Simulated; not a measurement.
Entries from a set of simulations; values are calculated unless marked as measured.

**As3Ir (Im-3): relaxation for a chemical potential**

Symmetry: Im-3, No. 204, cubic system. Conventional cell: a = 8.484 Å, b = 8.484 Å, c = 8.484 Å, α = 90.00°, β = 90.00°, γ = 90.00°. As has 2 Ir at 2.44 Å and 2 As at 2.48 to 2.58 Å nearest. Nearest to Ir lie 6 As at 2.44 Å. Farther neighbours are not listed.

- method: plane-wave PAW DFT, PBEsol; relaxation of a reference phase for chemical potentials; PAW set soft_1
- program: unnamed code
- settings: cutoff 420 eV, 7×7×7 k-mesh, smearing width 0.05 eV, PAW set soft 1
- cost: 1 run, 59 s in all on 4 threads of Arm Neoverse V2, shared host (the runs of this entry)
- formation energy from As (grey arsenic (A7)) and Ir (fcc): -0.431 eV/atom
- volume per atom, start and end: 19.32 and 19.08 Å³
- cell vectors at the end, lengths: 7.348, 7.348, 7.348 Å

The cell shrank by 1.2 % in volume. First to last step the energy falls by 0.029 eV, across changes of basis; the largest move, 0.007 Å, is that of As6 and 11 other atoms alike.

[Hosts, paths, dates, database ids (printed as entryN), source tags and the programs' standing remarks are cut or masked in the printed files.]
